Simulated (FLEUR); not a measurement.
# Collinear magnetic orders of GdCoC2 with FLEUR, part 3 of 4

A self-consistent run ends on one state, which hangs on the start. Several orders of GdCoC2 are started in FLEUR and their energies compared.

FLEUR MaX-R8.1; PBE with U = 6 eV on Gd f; all-electron FLAPW, Dirac cores, scalar-relativistic bands.

So far, largest spin moment in the muffin-tin sphere (μB): step 2 (run 1 (ferro ++)) 7.08; step 4 (start 3: antiferro q=(1/2,1/2,1/2) +-+-) 7.06.

## 5. Start 4: antiferro q=(1/2,0,0) +-+-

An opposed order shows whether neighbours prefer unlike signs.

This order needs a doubled cell of 8 atoms. The mesh is halved along the doubled vector, so that both cells sample the same points. The seed on Co dies away in this run, so the pattern is judged on the other seeded atoms.

The input, inp.xml:

```
<?xml version="1.0" encoding="UTF-8" standalone="no"?>
<fleurInput fleurInputVersion="0.39">
   <comment>
      GdCoC2
   </comment>
   <calculationSetup>
      <cutoffs Kmax="4.4" Gmax="13.2" GmaxXC="13.2" numbands="0"/>
      <scfLoop itmax="120" minDistance="0.0001" maxIterBroyd="15" imix="Anderson" alpha="0.05" precondParam="0.0" spinf="2.0" sdNocoIR="T"/>
      <coreElectrons ctail="T" frcor="F" kcrel="0" coretail_lmax="0"/>
      <xcFunctional name="pbe" relativisticCorrections="F"/>
      <magnetism jspins="2"/>
      <soc l_soc="F" theta="0.0" phi="0.0" spav="F"/>
      <expertModes spex="0" secvar="F"/>
      <geometryOptimization l_f="F" forcealpha="1.0" forcemix="BFGS" epsdisp="0.00001" epsforce="0.00001"/>
      <ldaU l_linMix="F" mixParam="0.05" spinf="1.0"/>
   </calculationSetup>
   <cell>
      <bzIntegration valenceElectrons="86.0" mode="hist" fermiSmearingEnergy="0.00183747">
         <kPointListSelection listName="default-1"/>
         <xi:include xmlns:xi="http://www.w3.org/2001/XInclude" href="kpts.xml"> </xi:include>
      </bzIntegration>
      <xi:include xmlns:xi="http://www.w3.org/2001/XInclude" href="sym.xml"> </xi:include>
      <bulkLattice scale="1.0">
         <bravaisMatrix>
            <row-1>   13.7685165002999099     0.0000000000000000     0.0000000000000000</row-1>
            <row-2>    0.0000000000000000     4.2365608510310055     5.6728634153320145</row-2>
            <row-3>    0.0000000000000000    -4.2365608510310055     5.6728634153320145</row-3>
         </bravaisMatrix>
      </bulkLattice>
   </cell>
   <atomSpecies>
      <species name="Gadolinium7.002" element="Gd" atomicNumber="64">
         <mtSphere radius="2.8" gridPoints="925" logIncrement="0.014"/>
         <atomicCutoffs lmax="10" lnonsphr="8"/>
         <electronConfig flipSpins="F">
            <coreConfig>(1s1/2) (2s1/2) (2p1/2) (2p3/2) (3s1/2) (3p1/2) (3p3/2) (4s1/2) (3d3/2) (3d5/2) (4p1/2) (4p3/2) (4d3/2) (4d5/2)</coreConfig>
            <valenceConfig>(5s1/2) (5p1/2) (5p3/2) (6s1/2) (4f5/2) (4f7/2) (5d3/2) (5d5/2)</valenceConfig>
            <stateOccupation state="(4f5/2)" spinUp="2.501" spinDown="0.499"/>
            <stateOccupation state="(4f7/2)" spinUp="4.0" spinDown="0.0"/>
            <stateOccupation state="(5d3/2)" spinUp="0.4" spinDown="0.0"/>
            <stateOccupation state="(5d5/2)" spinUp="0.6" spinDown="0.0"/>
         </electronConfig>
         <energyParameters s="6" p="6" d="5" f="4"/>
         <ldaU l="3" U="6.0" J="0.0" l_amf="F"/>
         <lo type="SCLO" l="0" n="5" eDeriv="0"/>
         <lo type="SCLO" l="1" n="5" eDeriv="0"/>
      </species>
      <species name="Gadolinium-7.002" element="Gd" atomicNumber="64">
         <mtSphere radius="2.8" gridPoints="925" logIncrement="0.014"/>
         <atomicCutoffs lmax="10" lnonsphr="8"/>
         <electronConfig flipSpins="F">
            <coreConfig>(1s1/2) (2s1/2) (2p1/2) (2p3/2) (3s1/2) (3p1/2) (3p3/2) (4s1/2) (3d3/2) (3d5/2) (4p1/2) (4p3/2) (4d3/2) (4d5/2)</coreConfig>
            <valenceConfig>(5s1/2) (5p1/2) (5p3/2) (6s1/2) (4f5/2) (4f7/2) (5d3/2) (5d5/2)</valenceConfig>
            <stateOccupation state="(4f5/2)" spinUp="0.499" spinDown="2.501"/>
            <stateOccupation state="(4f7/2)" spinUp="0.0" spinDown="4.0"/>
            <stateOccupation state="(5d3/2)" spinUp="0.0" spinDown="0.4"/>
            <stateOccupation state="(5d5/2)" spinUp="0.0" spinDown="0.6"/>
         </electronConfig>
         <energyParameters s="6" p="6" d="5" f="4"/>
         <ldaU l="3" U="6.0" J="0.0" l_amf="F"/>
         <lo type="SCLO" l="0" n="5" eDeriv="0"/>
         <lo type="SCLO" l="1" n="5" eDeriv="0"/>
      </species>
      <species name="Cobalt (Co2.001" element="Co" atomicNumber="27">
         <mtSphere radius="2.3" gridPoints="761" logIncrement="0.016"/>
         <atomicCutoffs lmax="8" lnonsphr="6"/>
         <electronConfig flipSpins="F">
            <coreConfig>(1s1/2) (2s1/2) (2p1/2) (2p3/2)</coreConfig>
            <valenceConfig>(3s1/2) (3p1/2) (3p3/2) (4s1/2) (3d3/2) (3d5/2)</valenceConfig>
            <stateOccupation state="(3d3/2)" spinUp="1.5005" spinDown="1.2995"/>
            <stateOccupation state="(3d5/2)" spinUp="3.0" spinDown="1.2"/>
         </electronConfig>
         <energyParameters s="4" p="4" d="3" f="4"/>
         <lo type="SCLO" l="0" n="3" eDeriv="0"/>
         <lo type="SCLO" l="1" n="3" eDeriv="0"/>
      </species>
      <species name="Cobalt (Co-2.001" element="Co" atomicNumber="27">
         <mtSphere radius="2.3" gridPoints="761" logIncrement="0.016"/>
         <atomicCutoffs lmax="8" lnonsphr="6"/>
         <electronConfig flipSpins="F">
            <coreConfig>(1s1/2) (2s1/2) (2p1/2) (2p3/2)</coreConfig>
            <valenceConfig>(3s1/2) (3p1/2) (3p3/2) (4s1/2) (3d3/2) (3d5/2)</valenceConfig>
            <stateOccupation state="(3d3/2)" spinUp="1.2995" spinDown="1.5005"/>
            <stateOccupation state="(3d5/2)" spinUp="1.2" spinDown="3.0"/>
         </electronConfig>
         <energyParameters s="4" p="4" d="3" f="4"/>
         <lo type="SCLO" l="0" n="3" eDeriv="0"/>
         <lo type="SCLO" l="1" n="3" eDeriv="0"/>
      </species>
      <species name="Carbon (C)" element="C" atomicNumber="6">
         <mtSphere radius="1.27" gridPoints="421" logIncrement="0.024"/>
         <atomicCutoffs lmax="6" lnonsphr="4"/>
         <electronConfig flipSpins="F">
            <coreConfig>(1s1/2)</coreConfig>
            <valenceConfig>(2s1/2) (2p1/2) (2p3/2)</valenceConfig>
            <stateOccupation state="(2p1/2)" spinUp="0.333333" spinDown="0.333333"/>
            <stateOccupation state="(2p3/2)" spinUp="0.666667" spinDown="0.666667"/>
         </electronConfig>
         <energyParameters s="2" p="2" d="3" f="4"/>
      </species>
   </atomSpecies>
   <atomGroups>
      <atomGroup species="Gadolinium7.002">
         <relPos label="                   1">.0000000000 .0038847200 .0038847200</relPos>
         <force calculate="T" relaxXYZ="TTT"/>
      </atomGroup>
      <atomGroup species="Gadolinium-7.002">
         <relPos label="                   2">1.000/2.000 .0038847200 .0038847200</relPos>
         <force calculate="T" relaxXYZ="TTT"/>
      </atomGroup>
      <atomGroup species="Cobalt (Co2.001">
         <relPos label="                   3">1.000/4.000 .3882841200 .3882841200</relPos>
         <force calculate="T" relaxXYZ="TTT"/>
      </atomGroup>
      <atomGroup species="Cobalt (Co-2.001">
         <relPos label="                   4">-1.000/4.000 .3882841200 .3882841200</relPos>
         <force calculate="T" relaxXYZ="TTT"/>
      </atomGroup>
      <atomGroup species="Carbon (C)">
         <relPos label="                   5">1.000/4.000 -.1503146200 -.4568667800</relPos>
         <relPos label="                   7">1.000/4.000 -.4568667800 -.1503146200</relPos>
         <force calculate="T" relaxXYZ="TTT"/>
      </atomGroup>
      <atomGroup species="Carbon (C)">
         <relPos label="                   6">-1.000/4.000 -.1503146200 -.4568667800</relPos>
         <relPos label="                   8">-1.000/4.000 -.4568667800 -.1503146200</relPos>
         <force calculate="T" relaxXYZ="TTT"/>
      </atomGroup>
   </atomGroups>
   <output dos="F" band="F" slice="F">
      <bandDOS minEnergy="-.5*Htr" maxEnergy="0.5*Htr" sigma="0.015" storeEVData="T"/>
      <plotting iplot="0" polar="F">
         <plot TwoD="T" vec1="  1.0  0.0  0.0" vec2="  0.0  1.0  0.0" vec3="  0.0  0.0  1.0" zero="  0.0  0.0  0.0" file="plot"/>
      </plotting>
      <moessbauerParams electricFieldGradient="F" isomerShift="F" coreHyperfine="F" valenceHyperfine="F"/>
   </output>
</fleurInput>
```

The input, crystal.txt:

```
GdCoC2
&input film=F cartesian=F /
7.28598516000  0.00000000000  0.00000000000
0.00000000000  2.24189145500  3.00195004000
0.00000000000  -2.24189145500  3.00195004000
1.8897261246
1.0 1.0 1.0

8
64 0.00000000000  0.00388472000  0.00388472000 : 7.002
64 0.50000000000  0.00388472000  0.00388472000 : -7.002
27 0.25000000000  0.38828412000  0.38828412000 : 2.001
27 0.75000000000  0.38828412000  0.38828412000 : -2.001
6 0.25000000000  0.84968538000  0.54313322000
6 0.75000000000  0.84968538000  0.54313322000
6 0.25000000000  0.54313322000  0.84968538000
6 0.75000000000  0.54313322000  0.84968538000

&kpt div1=4 div2=8 div3=8 gamma=T /
```

Command:

```bash
$ OMP_NUM_THREADS=1 inpgen -f crystal.txt > inpgen.log  # inp.xml is then edited as shown
$ OMP_NUM_THREADS=1 mpirun -n 4 fleur_MPI > fleur.log
```

Output:

```text
[banner, memory and clock lines left out]
Welcome to FLEUR        (www.flapw.de)
      MaX-Release 8.1          (www.max-centre.eu)

 ========== k-point set info ==========
 Selected k-point list: default-1
 k-point list type: mesh
 0 x 0 x 0
 Number of k points: 80

 [... set-up left out ...]
 Iteration:     1   Distance:      31.42617605 me/bohr^3
 Iteration:     2   Distance:      29.58148758 me/bohr^3
 Iteration:     3   Distance:      22.85538125 me/bohr^3
 Iteration:     4   Distance:      15.00754410 me/bohr^3
 Iteration:     5   Distance:      14.17752208 me/bohr^3
[...]
[... left out ...]
            <freeEnergy value="-25500.5456817384"/>
            <extrapolationTo0K value="-25500.5452068455"/>
         </totalEnergy>
         [... left out ...]
         <ldaUDensityMatrixConvergence>
            <distance spin="1" distance="0.000001"/>
            <distance spin="2" distance="0.000001"/>
         </ldaUDensityMatrixConvergence>
         <densityConvergence units="me/bohr^3">
            <chargeDensity spin="1" distance="0.0000432790"/>
            <chargeDensity spin="2" distance="0.0000384266"/>
            <overallChargeDensity distance="0.0000353565"/>
            <spinDensity distance="0.0000738191"/>
         </densityConvergence>
      </iteration>
```

Wall time 19 min (4 MPI ranks of Intel Xeon Platinum 8488C (Sapphire Rapids), shared host); peak memory 1.1 GiB.

Read from the output:

```
free energy                                                       : -693905.1980 eV
program's band gap on this mesh (in a metal only a level spacing) : 0.005441 eV
magnetization                                                     : 0 μB
final state                                                       : antiferromagnetic
largest moment                                                    : 7.063 μB
```

It lies 2.03 meV a seeded atom over the first start, and its largest moment is 7.06 μB against 7.08 μB.

## 6. Order 5, typed as antiferro q=(0,1/2,1/2) +--+

An opposed order shows whether neighbours prefer unlike signs.

This order needs a doubled cell of 8 atoms. The mesh is halved along the doubled vector, so that both cells sample the same points. The k list default-1 (kpts.xml, not shown) is a Γ-centred 8×4×8 mesh. The seed on Co dies away in this run, so the pattern is judged on the other seeded atoms.

Edit inp.xml of step 5 so:

```diff
@@ -24,5 +24,5 @@
          <bravaisMatrix>
-            <row-1>   13.7685165002999099     0.0000000000000000     0.0000000000000000</row-1>
-            <row-2>    0.0000000000000000     4.2365608510310055     5.6728634153320145</row-2>
-            <row-3>    0.0000000000000000    -4.2365608510310055     5.6728634153320145</row-3>
+            <row-1>    6.8842582501499550     0.0000000000000000     0.0000000000000000</row-1>
+            <row-2>    0.0000000000000000     8.4731217020620111    11.3457268306640291</row-2>
+            <row-3>    0.0000000000000000     0.0000000000000000    11.3457268306640291</row-3>
          </bravaisMatrix>
@@ -63,2 +63,15 @@
       </species>
+      <species name="Cobalt (Co-2.001" element="Co" atomicNumber="27">
+         <mtSphere radius="2.3" gridPoints="761" logIncrement="0.016"/>
+         <atomicCutoffs lmax="8" lnonsphr="6"/>
+         <electronConfig flipSpins="F">
+            <coreConfig>(1s1/2) (2s1/2) (2p1/2) (2p3/2)</coreConfig>
+            <valenceConfig>(3s1/2) (3p1/2) (3p3/2) (4s1/2) (3d3/2) (3d5/2)</valenceConfig>
+            <stateOccupation state="(3d3/2)" spinUp="1.2995" spinDown="1.5005"/>
+            <stateOccupation state="(3d5/2)" spinUp="1.2" spinDown="3.0"/>
+         </electronConfig>
+         <energyParameters s="4" p="4" d="3" f="4"/>
+         <lo type="SCLO" l="0" n="3" eDeriv="0"/>
+         <lo type="SCLO" l="1" n="3" eDeriv="0"/>
+      </species>
       <species name="Cobalt (Co2.001" element="Co" atomicNumber="27">
@@ -71,15 +84,2 @@
             <stateOccupation state="(3d5/2)" spinUp="3.0" spinDown="1.2"/>
-         </electronConfig>
-         <energyParameters s="4" p="4" d="3" f="4"/>
-         <lo type="SCLO" l="0" n="3" eDeriv="0"/>
-         <lo type="SCLO" l="1" n="3" eDeriv="0"/>
-      </species>
-      <species name="Cobalt (Co-2.001" element="Co" atomicNumber="27">
-         <mtSphere radius="2.3" gridPoints="761" logIncrement="0.016"/>
-         <atomicCutoffs lmax="8" lnonsphr="6"/>
-         <electronConfig flipSpins="F">
-            <coreConfig>(1s1/2) (2s1/2) (2p1/2) (2p3/2)</coreConfig>
-            <valenceConfig>(3s1/2) (3p1/2) (3p3/2) (4s1/2) (3d3/2) (3d5/2)</valenceConfig>
-            <stateOccupation state="(3d3/2)" spinUp="1.2995" spinDown="1.5005"/>
-            <stateOccupation state="(3d5/2)" spinUp="1.2" spinDown="3.0"/>
          </electronConfig>
@@ -103,3 +103,3 @@
       <atomGroup species="Gadolinium7.002">
-         <relPos label="                   1">.0000000000 .0038847200 .0038847200</relPos>
+         <relPos label="                   1">.0000000000 .0000000000 .0038847200</relPos>
          <force calculate="T" relaxXYZ="TTT"/>
@@ -107,3 +107,7 @@
       <atomGroup species="Gadolinium-7.002">
-         <relPos label="                   2">1.000/2.000 .0038847200 .0038847200</relPos>
+         <relPos label="                   2">.0000000000 1.000/2.000 .0038847200</relPos>
+         <force calculate="T" relaxXYZ="TTT"/>
+      </atomGroup>
+      <atomGroup species="Cobalt (Co-2.001">
+         <relPos label="                   3">1.000/2.000 .0000000000 .3882841200</relPos>
          <force calculate="T" relaxXYZ="TTT"/>
@@ -111,7 +115,3 @@
       <atomGroup species="Cobalt (Co2.001">
-         <relPos label="                   3">1.000/4.000 .3882841200 .3882841200</relPos>
-         <force calculate="T" relaxXYZ="TTT"/>
-      </atomGroup>
-      <atomGroup species="Cobalt (Co-2.001">
-         <relPos label="                   4">-1.000/4.000 .3882841200 .3882841200</relPos>
+         <relPos label="                   4">1.000/2.000 1.000/2.000 .3882841200</relPos>
          <force calculate="T" relaxXYZ="TTT"/>
@@ -119,4 +119,3 @@
       <atomGroup species="Carbon (C)">
-         <relPos label="                   5">1.000/4.000 -.1503146200 -.4568667800</relPos>
-         <relPos label="                   7">1.000/4.000 -.4568667800 -.1503146200</relPos>
+         <relPos label="                   5">1.000/2.000 .1532760800 -.4568667800</relPos>
          <force calculate="T" relaxXYZ="TTT"/>
@@ -124,4 +123,11 @@
       <atomGroup species="Carbon (C)">
-         <relPos label="                   6">-1.000/4.000 -.1503146200 -.4568667800</relPos>
-         <relPos label="                   8">-1.000/4.000 -.4568667800 -.1503146200</relPos>
+         <relPos label="                   6">1.000/2.000 -.3467239200 -.4568667800</relPos>
+         <force calculate="T" relaxXYZ="TTT"/>
+      </atomGroup>
+      <atomGroup species="Carbon (C)">
+         <relPos label="                   7">1.000/2.000 -.1532760800 -.1503146200</relPos>
+         <force calculate="T" relaxXYZ="TTT"/>
+      </atomGroup>
+      <atomGroup species="Carbon (C)">
+         <relPos label="                   8">1.000/2.000 .3467239200 -.1503146200</relPos>
          <force calculate="T" relaxXYZ="TTT"/>
```

The input, crystal.txt:

```
GdCoC2
&input film=F cartesian=F /
3.64299258000  0.00000000000  0.00000000000
0.00000000000  4.48378291000  6.00390008000
0.00000000000  0.00000000000  6.00390008000
1.8897261246
1.0 1.0 1.0

8
64 0.00000000000  0.00000000000  0.00388472000 : 7.002
64 0.00000000000  0.50000000000  0.00388472000 : -7.002
27 0.50000000000  0.00000000000  0.38828412000 : -2.001
27 0.50000000000  0.50000000000  0.38828412000 : 2.001
6 0.50000000000  0.15327608000  0.54313322000
6 0.50000000000  0.65327608000  0.54313322000
6 0.50000000000  0.84672392000  0.84968538000
6 0.50000000000  0.34672392000  0.84968538000

&kpt div1=8 div2=4 div3=8 gamma=T /
```

Output:

```text
[banner, memory and clock lines left out]
Welcome to FLEUR        (www.flapw.de)
      MaX-Release 8.1          (www.max-centre.eu)

 ========== k-point set info ==========
 Selected k-point list: default-1
 k-point list type: mesh
 0 x 0 x 0
 Number of k points: 92

 [... set-up left out ...]
 Iteration:     1   Distance:      29.53984012 me/bohr^3
 Iteration:     2   Distance:      27.87327304 me/bohr^3
 Iteration:     3   Distance:      21.78668636 me/bohr^3
 Iteration:     4   Distance:      16.71404807 me/bohr^3
 Iteration:     5   Distance:      11.24540789 me/bohr^3
[...]
</densityMatrixFor>
            <densityMatrixFor spin="1" atomType="2" uIndex="2" l="3" U="6.00000000" J="0.00000000">
               (+0.00984,+0.00000) (+0.00010,+0.00000) (+0.00153,+0.00013) (-0.00011,+0.00000) (-0.00253,+0.00003) (+0.00004,+0.00000) (+0.00081,+0.00000)
               (+0.00010,+0.00000) (+0.01102,+0.00000) (+0.00010,+0.00000) (-0.00208,+0.00004) (-0.00006,+0.00000) (-0.00352,+0.00000) (+0.00004,+0.00000)
               (+0.00153,-0.00013) (+0.00010,+0.00000) (+0.00921,+0.00000) (-0.00006,+0.00000) (-0.00424,+0.00000) (-0.00006,+0.00000) (-0.00253,-0.00003)
[... rest left out ...]
```

Wall time 18 min (4 MPI ranks); peak memory 1.2 GiB; 73 min of CPU time.

Numbers from this step:

```
free energy                                                       : -693905.2007 eV
program's band gap on this mesh (in a metal only a level spacing) : 0 eV
magnetization                                                     : 0 μB
final state                                                       : antiferromagnetic
largest moment                                                    : 7.068 μB
```

It lies 1.36 meV a seeded atom over the first start, and its largest moment is 7.07 μB against 7.08 μB.

[end of part 3 of 4]

[Logs and program files are shortened in this print: banners, set-up blocks, solver, clock and traceback lines can be left out without a mark of their own.]

[Logs are printed without paths, hosts, clocks, repeated set-up lines and the standing remarks that a program may print on its own settings, such as how far it seeks lower states.]

[Hosts, paths, dates, database ids (printed as entryN), source tags and the programs' standing remarks are cut or masked in the printed files.]

[Where a cell is said to come from a database of computed structures, the database is the Materials Project.]
